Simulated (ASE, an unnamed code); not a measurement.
# A ladder of settings on NbH2(331) slab (72 atoms)

One fixed geometry of NbH2(331) slab (72 atoms) is solved on a ladder of settings. A setting counts as converged where the r.m.s. difference of forces stays under 1 % of the r.m.s. force.

Calculated with the unnamed code; Kohn-Sham DFT, PBE, PAW (set soft_2), plane waves.

Most raw output is cut from this account.

### Step 1. Starting point

The cell holds 72 atoms: 24 Nb and 48 H. Cell: a = 9.680 Å, b = 7.215 Å, c = 21.851 Å, α = 90.0°, β = 90.0°, γ = 102.9°. It derives from NbH2 (fluorite-type). Fluorite-type NbH2 (a = 4.563 Å), (331) slab of 8 repeat layers, 3 x 1 surface cells, 14 Å of vacuum; atoms within 2.51 Å of the bottom held; not relaxed, displaced by a Gaussian of 0.02 Å. Vacuum lies along c.

### Step 2. Plane-wave single point

The first run fixes the reference, at a cutoff of 420 eV.

input.yaml reads:

```yaml
crystal:
  lattice:
    - [9.67958, 0.0, 0.0]
    - [-1.61326, 7.03206, 0.0]
    - [0.0, 0.0, 21.85118]
  atoms:
    - { symbol: Nb, position: [0.00085, 0.9876, 0.33244] }
    - { symbol: H, position: [0.86088, 0.14494, 0.32145] }
    - { symbol: H, position: [0.80672, 0.83193, 0.34394] }
    - { symbol: Nb, position: [0.8925, 0.36143, 0.38133] }
    - { symbol: H, position: [0.7517, 0.51424, 0.3667] }
    - { symbol: H, position: [0.69944, 0.19786, 0.39247] }
    - { symbol: Nb, position: [0.7895, 0.724, 0.42848] }
    - { symbol: H, position: [0.98207, 0.88233, 0.41656] }
[... 60 atom lines left out ...]
    - { symbol: H, position: [0.17381, 0.03636, 0.63272] }
    - { symbol: Nb, position: [0.26189, 0.56525, 0.66842] }
    - { symbol: H, position: [0.12273, 0.71981, 0.65659] }
    - { symbol: H, position: [0.0689, 0.40643, 0.67946] }
kpoints:
  mp_grid: { grid: [2, 2, 1] }
hamiltonian:
  xc: pbe
scf:
  occupations: { method: gaussian, width: 0.05 }
output:
  forces: true
  populations: intrinsic
  dos:
    method: { smearing: { sigma: 0.15 } }
    de: 0.1
    projected: { site_lists: { H: [H], Nb: [Nb] } }
  eigenvalues: true
  write_density: true
  write_potential: true
  volumetric_format: npy
  elf: true
```

The run is started by

```
> dft run input.yaml --threads 4 --pin off --max-ram 8192MiB --backend cpu --events-out ev --progress --plain --runs-dir out
```

It took 52 s on 4 threads of Arm Neoverse V2, shared host; peak memory 6.2 GiB; 3.4 min of CPU time.

The program notes that the exchange-correlation potential is rough where the density is thin.

Numbers from this run:

* free energy: -110018.1689 eV
* free energy per atom: -1528.0301 eV/atom
* SCF cycles: 9
* r.m.s. force component: 0.4966 eV/Å
* longest force: 2.308 eV/Å
* Fermi energy: 3.483 eV
* levels partly filled by over 2 per cent: 10
* potential in mid-vacuum, over the Fermi level: 3.715 eV
* potential 4.5 Å over the upper face: 3.717 eV
* potential 4.5 Å under the lower face: 3.712 eV

The r.m.s. force component of 0.50 eV/Å sets the scale for the differences below.

### Step 3. Own harder PAW set (800 eV)

Another set of potentials is tried, to see how much of the result hangs on them. Both sets freeze the same number of core electrons. Besides, the cutoff goes from 420 to 800 eV.

This step: Kohn-Sham DFT, PBE, PAW (dft set), plane waves (unnamed code).

input.yaml, the sections that differ from step 2:

```yaml
hamiltonian:
  xc: pbe
  pseudopotentials: { kind: paw, source: dft }
output:
  forces: true
  populations: true
  dos:
    method: { smearing: { sigma: 0.15 } }
    de: 0.1
    projected: { site_lists: { H: [H], Nb: [Nb] } }
  eigenvalues: true
# crystal, kpoints, scf: as in step 2
```

Run time: 3.4 min. Hardware: 4 threads; peak memory 7.2 GiB.

The program notes that it cut back its work space to fit the memory limit.

Keys that differ from the reference: hamiltonian.pseudopotentials.kind = "paw" and hamiltonian.pseudopotentials.source = "dft".

Forces differ from the reference by 0.37 meV/Å r.m.s., 0.074 % of their size. It took 3.4 min and 11 cycles; the reference's time can't be set against it, since the two runs asked for unlike analyses.

### Step 4. Cutoff 200 eV

A lower cutoff means fewer plane waves; the question is what that does to the forces. It goes from 420 to 200 eV.

This step: Kohn-Sham DFT, PBE, PAW (set soft_2), plane waves (unnamed code).

input.yaml, the sections that differ from step 3:

```yaml
hamiltonian:
  xc: pbe
output:
  forces: true
  populations: intrinsic
  dos:
    method: { smearing: { sigma: 0.08 } }
    de: 0.1
    projected: { site_lists: { H: [H], Nb: [Nb] } }
  eigenvalues: true
basis:
  ecutwfc: "200 eV"
# crystal, kpoints, scf: as in step 3
```

The job ended after 20 s (4 threads; peak memory 2.4 GiB).

The program notes that the cutoff lies under the one recommended for these potentials.

Forces differ from the reference by 111 meV/Å r.m.s., 22 % of their size, far over a tolerance of 1 %; the energy by +816 meV/atom. The setting is coarser than the default on purpose.

### Step 5. Spin polarised

Spin is switched on, but no starting moments are typed.

input.yaml: that of step 4 with these lines changed.

```diff
@@ -17,3 +17,3 @@
   dos:
-    method: { smearing: { sigma: 0.08 } }
+    method: { smearing: { sigma: 0.15 } }
     de: 0.1
@@ -21,3 +21,3 @@
   eigenvalues: true
-basis:
-  ecutwfc: "200 eV"
+magnetization:
+  spin_polarized: true
```

Run time: 3 min. Hardware: 4 threads; peak memory 7.3 GiB.

The program notes that spin was on with no starting moments and the stability of the SCF solution was not settled.

Forces differ from the reference by 0.012 meV/Å r.m.s., 0.0025 % of their size. It took 3 min and 28 cycles; the reference's time can't be set against it, since the two runs asked for unlike analyses. The run ended on the unpolarised solution; from a start without moments that doesn't show that none is preferred.

Read from the output:

- free energy: -110018.1689 eV
- free energy per atom: -1528.0301 eV/atom
- SCF cycles: 28
- r.m.s. force component: 0.4966 eV/Å
- longest force: 2.308 eV/Å
- Fermi energy: 3.483 eV
- levels partly filled by over 2 per cent: 20

Length of the force by element and coordination:

| element | coordination | atoms | mean length of the force (eV/Å) | spread | least | most |
| --- | --- | --- | --- | --- | --- | --- |
| H | all | 48 | 0.364 | 0.162 | 0.114 | 0.698 |
| H | 3 | 18 | 0.488 | 0.129 | 0.214 | 0.698 |
| H | 4 | 30 | 0.289 | 0.132 | 0.114 | 0.643 |
| Nb | all | 24 | 1.14 | 0.780 | 0.186 | 2.31 |
| Nb | 6 | 6 | 2.22 | 0.0515 | 2.15 | 2.31 |
| Nb | 7 | 6 | 1.50 | 0.199 | 1.28 | 1.88 |
| Nb | 8 | 12 | 0.418 | 0.167 | 0.186 | 0.754 |

Intrinsic-atomic-orbital charges by element and coordination:

| element | coordination | atoms | mean charge (e) | spread | least | most |
| --- | --- | --- | --- | --- | --- | --- |
| H | all | 48 | -0.118 | 0.0343 | -0.178 | -0.0824 |
| H | 3 | 18 | -0.161 | 0.0126 | -0.178 | -0.141 |
| H | 4 | 30 | -0.0926 | 0.007 | -0.106 | -0.0824 |
| Nb | all | 24 | 0.236 | 0.0677 | 0.157 | 0.321 |
| Nb | 6 | 6 | 0.312 | 0.0054 | 0.305 | 0.321 |
| Nb | 7 | 6 | 0.295 | 0.005 | 0.285 | 0.299 |
| Nb | 8 | 12 | 0.169 | 0.0071 | 0.157 | 0.182 |

Density of states as counts of states in windows of 1 eV (from the Fermi level), total and the larger projections:

| from (eV) | to (eV) | total up | total down | Nb d | H s | Nb s |
| --- | --- | --- | --- | --- | --- | --- |
| -10 | -9 | 1.3 | 1.3 | 0.1 | 1.1 | 1.3 |
| -9 | -8 | 3.2 | 3.2 | 0.7 | 2.9 | 2.4 |
| -8 | -7 | 7.7 | 7.7 | 5.4 | 7.0 | 2.6 |
| -7 | -6 | 13.2 | 13.2 | 11.7 | 12.1 | 1.7 |
| -6 | -5 | 13.7 | 13.7 | 10.8 | 14.9 | 0.7 |
| -5 | -4 | 7.5 | 7.5 | 5.2 | 9.0 | 0.4 |
| -4 | -3 | 2.8 | 2.8 | 3.8 | 1.5 | 0.1 |
| -3 | -2 | 7.6 | 7.6 | 14.2 | 0.6 | 0.2 |
| -2 | -1 | 8.4 | 8.4 | 15.9 | 0.4 | 0.2 |
| -1 | 0 | 18.6 | 18.6 | 35.5 | 0.4 | 0.8 |
| 0 | 1 | 16.9 | 16.9 | 30.8 | 0.8 | 1.5 |
| 1 | 2 | 19.6 | 19.6 | 35.7 | 1.1 | 1.4 |
| 2 | 3 | 16.5 | 16.5 | 28.7 | 1.4 | 1.6 |
| 3 | 4 | 12.1 | 12.1 | 13.6 | 4.1 | 1.9 |
| 4 | 5 | 10.9 | 10.9 | 4.9 | 3.6 | 3.8 |

The stored curve holds about 168 of the 360 electrons; the rest, give or take the few that broadening carries across the Fermi level, lie in deeper levels below its range.

The levels nearest the highest filled one (over half full), pooled over k-points and spins:

| level less the highest filled one (eV) | occupation |
| --- | --- |
| -0.0207 | 0.844 |
| -0.0207 | 0.844 |
| -0.0083 | 0.745 |
| -0.0083 | 0.745 |
| 0 | 0.664 |
| 0 | 0.664 |
| 0.0288 | 0.348 |
| 0.0288 | 0.348 |
| 0.0333 | 0.302 |
| 0.0333 | 0.302 |
| 0.0384 | 0.253 |
| 0.0384 | 0.253 |

### Step 6. R2SCAN+rVV10 (500 eV)

The model changes to r2SCAN+rVV10: the semilocal functional is swapped along with the treatment of dispersion, so the differences belong to both. Besides, the cutoff goes from 420 to 500 eV.

This step: Kohn-Sham DFT, r2SCAN+rVV10, PAW (set soft_2), plane waves (unnamed code).

input.yaml, the sections that differ from step 5:

```yaml
hamiltonian:
  xc: r2scan
  dispersion: rvv10
output:
  forces: true
  populations: true
  dos:
    method: { smearing: { sigma: 0.15 } }
    de: 0.1
    projected: { site_lists: { H: [H], Nb: [Nb] } }
  eigenvalues: true
# crystal, kpoints, scf: as in step 5
# magnetization: removed
```

The job ended after 3 min (4 threads; peak memory 6.4 GiB; 12 min of CPU time).

Keys that differ from the reference: hamiltonian.dispersion = "rvv10" and hamiltonian.xc = "r2scan".

Forces differ from the reference by 35 meV/Å r.m.s., 7.1 % of their size. It took 3 min and 10 cycles; the reference's time can't be set against it, since the two runs asked for unlike analyses.

### Step 7. Cutoff 350 eV

The basis is cut, and this run measures the price in accuracy. It goes from 420 to 350 eV.

This step: Kohn-Sham DFT, PBE, PAW (set soft_2), plane waves (unnamed code).

input.yaml, the sections that differ from step 6:

```yaml
hamiltonian:
  xc: pbe
output:
  forces: true
  populations: intrinsic
  dos:
    method: { smearing: { sigma: 0.1 } }
    de: 0.1
    projected: { site_lists: { H: [H], Nb: [Nb] } }
  eigenvalues: true
basis:
  ecutwfc: "350 eV"
# crystal, kpoints, scf: as in step 6
```

It took 44 s on 4 threads; peak memory 4.8 GiB.

Forces differ from the reference by 1.6 meV/Å r.m.s., 0.33 % of their size, within a tolerance of 1 %; the energy by +5.7 meV/atom.

### Step 8. Γ point alone

Dropping to Γ tests how far the cell itself samples the zone.

input.yaml, the sections that differ from step 7:

```yaml
kpoints:
  mp_grid: { grid: [1, 1, 1] }
output:
  forces: true
  populations: true
  dos:
    method: { smearing: { sigma: 0.1 } }
    de: 0.1
    projected: { site_lists: { H: [H], Nb: [Nb] } }
  eigenvalues: true
# crystal, hamiltonian, scf: as in step 7
# basis: removed
```

Wall time 14 s (4 threads); peak memory 1.4 GiB; 54 s of CPU time.

Forces differ from the reference by 158 meV/Å r.m.s., 32 % of their size, far over a tolerance of 1 %; the energy by +0.40 meV/atom. The setting is coarser than the default on purpose.

### Step 9. The ladder side by side

Each row is set against the plane-wave reference (Kohn-Sham DFT, PBE, PAW (set soft_2), plane waves; r.m.s. force component 0.497 eV/Å). Energies are set beside the reference only for runs with its functional, potentials and electron count. Times are for 4 threads of Arm Neoverse V2, shared host. The reference's time includes ELF and grids, which some other runs skip.

| run | Δ force, r.m.s. (meV/Å) | share of r.m.s. force (%) | Δ energy (meV/atom) | cycles | time | host memory (GiB) |
| --- | --- | --- | --- | --- | --- | --- |
| reference | - | - | - | 9 | 52 s | 6.2 |
| own harder PAW set (800 eV) | 0.367 | 0.074 | - | 11 | 3.4 min | 7.2 |
| cutoff 200 eV | 111 | 22.4 | 816 | 9 | 20 s | 2.4 |
| spin polarised § | 0.012 | 0.0025 | 0 | 28 | 3 min | 7.3 |
| r2SCAN+rVV10 (500 eV) | 35.2 | 7.09 | - | 10 | 3 min | 6.4 |
| cutoff 350 eV | 1.62 | 0.327 | 5.68 | 9 | 44 s | 4.8 |
| Γ point alone | 158 | 31.9 | 0.398 | 11 | 14 s | 1.4 |

§ No starting moments were typed, so this run doesn't test for magnetism.

### Step 10. The reference in detail

The comparisons rest on this run, so its electronic structure is set out here.

Neighbours are counted within 2.43 Å (H-Nb), cutoffs set anew for this text.

Length of the force by element and coordination:

(Unchanged from step 5.)

Intrinsic-atomic-orbital charges by element and coordination:

(Unchanged from step 5.)

States in the cell by windows of 1 eV, zero at the Fermi level; the larger projections on atomic orbitals stand beside the total:

| from (eV) | to (eV) | total | Nb d | H s | Nb s |
| --- | --- | --- | --- | --- | --- |
| -14 | -11 | 0.0 | 0.0 | 0.0 | 0.0 |
| -11 | -10 | 0.2 | 0.0 | 0.1 | 0.1 |
| -10 | -9 | 2.5 | 0.1 | 1.1 | 1.3 |
| -9 | -8 | 6.3 | 0.7 | 2.9 | 2.4 |
| -8 | -7 | 15.4 | 5.4 | 7.0 | 2.6 |
| -7 | -6 | 26.3 | 11.7 | 12.1 | 1.7 |
| -6 | -5 | 27.3 | 10.8 | 14.9 | 0.7 |
| -5 | -4 | 15.1 | 5.2 | 9.0 | 0.4 |
| -4 | -3 | 5.5 | 3.8 | 1.5 | 0.1 |
| -3 | -2 | 15.2 | 14.2 | 0.6 | 0.2 |
| -2 | -1 | 16.8 | 15.9 | 0.4 | 0.2 |
| -1 | 0 | 37.2 | 35.5 | 0.4 | 0.8 |
| 0 | 1 | 33.8 | 30.8 | 0.8 | 1.5 |
| 1 | 2 | 39.2 | 35.7 | 1.1 | 1.4 |
| 2 | 3 | 33.0 | 28.7 | 1.4 | 1.6 |

The stored curve holds about 168 of the 360 electrons; the rest, give or take the few that broadening carries across the Fermi level, lie in deeper levels below its range.

The levels nearest the highest filled one (over half full), pooled over k-points and spins:

| level less the highest filled one (eV) | occupation |
| --- | --- |
| -0.0689 | 1.98 |
| -0.0274 | 1.77 |
| -0.0229 | 1.72 |
| -0.0207 | 1.69 |
| -0.0083 | 1.49 |
| 0 | 1.33 |
| 0.0288 | 0.695 |
| 0.0333 | 0.604 |
| 0.0384 | 0.506 |
| 0.0618 | 0.185 |
| 0.0858 | 0.045 |
| 0.0994 | 0.017 |

Planar average of the electrostatic potential energy along the normal, with the Fermi level as zero, after a running mean with a triangular window 4 Å wide at its base:

| height (Å) | potential energy (eV) |
| --- | --- |
| 0.0 | 3.72 |
| 0.6 | 3.71 |
| 1.3 | 3.71 |
| 1.9 | 3.71 |
| 2.5 | 3.71 |
| 3.1 | 3.70 |
| 3.8 | 3.67 |
| 4.4 | 3.56 |
| 5.0 | 3.16 |
| 5.5 | 2.00 |
| 6.3 | -0.80 |
| 6.8 | -3.80 |
| 7.4 | -6.58 |
| 8.0 | -8.48 |
| 8.7 | -9.54 |
| 9.3 | -9.72 |
| 9.9 | -9.73 |
| 10.5 | -9.72 |
| 11.2 | -9.75 |
| 11.8 | -9.81 |
| 12.4 | -9.83 |
| 13.0 | -9.69 |
| 13.7 | -8.79 |
| 14.3 | -7.09 |
| 14.9 | -4.51 |
| 15.4 | -1.48 |
| 16.2 | 1.56 |
| 16.8 | 2.96 |
| 17.3 | 3.51 |
| 17.9 | 3.66 |
| 18.6 | 3.71 |
| 19.2 | 3.71 |
| 19.8 | 3.72 |
| 20.4 | 3.72 |
| 21.1 | 3.72 |
| 21.7 | 3.72 |

Electrostatic potential energy in the ca plane at fractional y = 0.194, with atoms of H and Nb within 0.2 Å of it. With pseudopotentials it is smooth inside the atoms' cores, unlike the true potential.

Values in eV, 13 rows by 16 columns, each cell a mean:
```
  7   7   7   7   6   3   2   0  -7   3  -3 -28  -4   7   7   7
  7   7   7   7   1  -2  -1   1  -1   6   5   2   5   7   7   7
  7   7   7   7   5   3   1   1  -4   4   1 -17   0   7   7   7
  7   7   7   7   5   4 -16  -7 -28  -1 -14 -45 -17   6   7   7
  7   7   7   7   5   4  -4  -3 -17   1  -7 -38 -10   6   7   7
  7   7   7   7   2  -1  -1   2   0   5   4  -1   4   7   7   7
  7   7   7   7   3   0  -1   2  -1   5   4  -3   4   7   7   7
  7   7   7   7   6   4  -6  -5 -21   1  -9 -40 -11   6   7   7
  7   7   7   7   5   4 -14  -8 -27   0 -14 -45 -16   6   7   7
  7   7   7   7   4   2   0   1  -2   5   2 -13   1   7   7   7
  7   7   7   7   1  -2  -1   2   0   6   5   2   5   7   7   7
  7   7   7   7   6   3   0   0 -10   3  -4 -29  -4   7   7   7
  7   7   7   7   5   3 -19  -6 -28  -1 -16 -45 -17   6   7   7
```
Columns run along c (16.0 Å, from fractional 0.10 to 0.84 of the cell; values clipped at the 3rd and 97th percentile), rows up along a (9.7 Å). Atoms in or near the plane, at fractional coordinates: H at (0.39, 0.70), Nb at (0.62, 0.70), H at (0.39, 0.36), Nb at (0.62, 0.36), H at (0.39, 0.04), Nb at (0.62, 0.03).

(Continued in part 2 of 2.)

[Logs are printed without paths, hosts, clocks, repeated set-up lines and the standing remarks that a program may print on its own settings, such as how far it seeks lower states.]

[Hosts, paths, dates, database ids (printed as entryN), source tags and the programs' standing remarks are cut or masked in the printed files.]
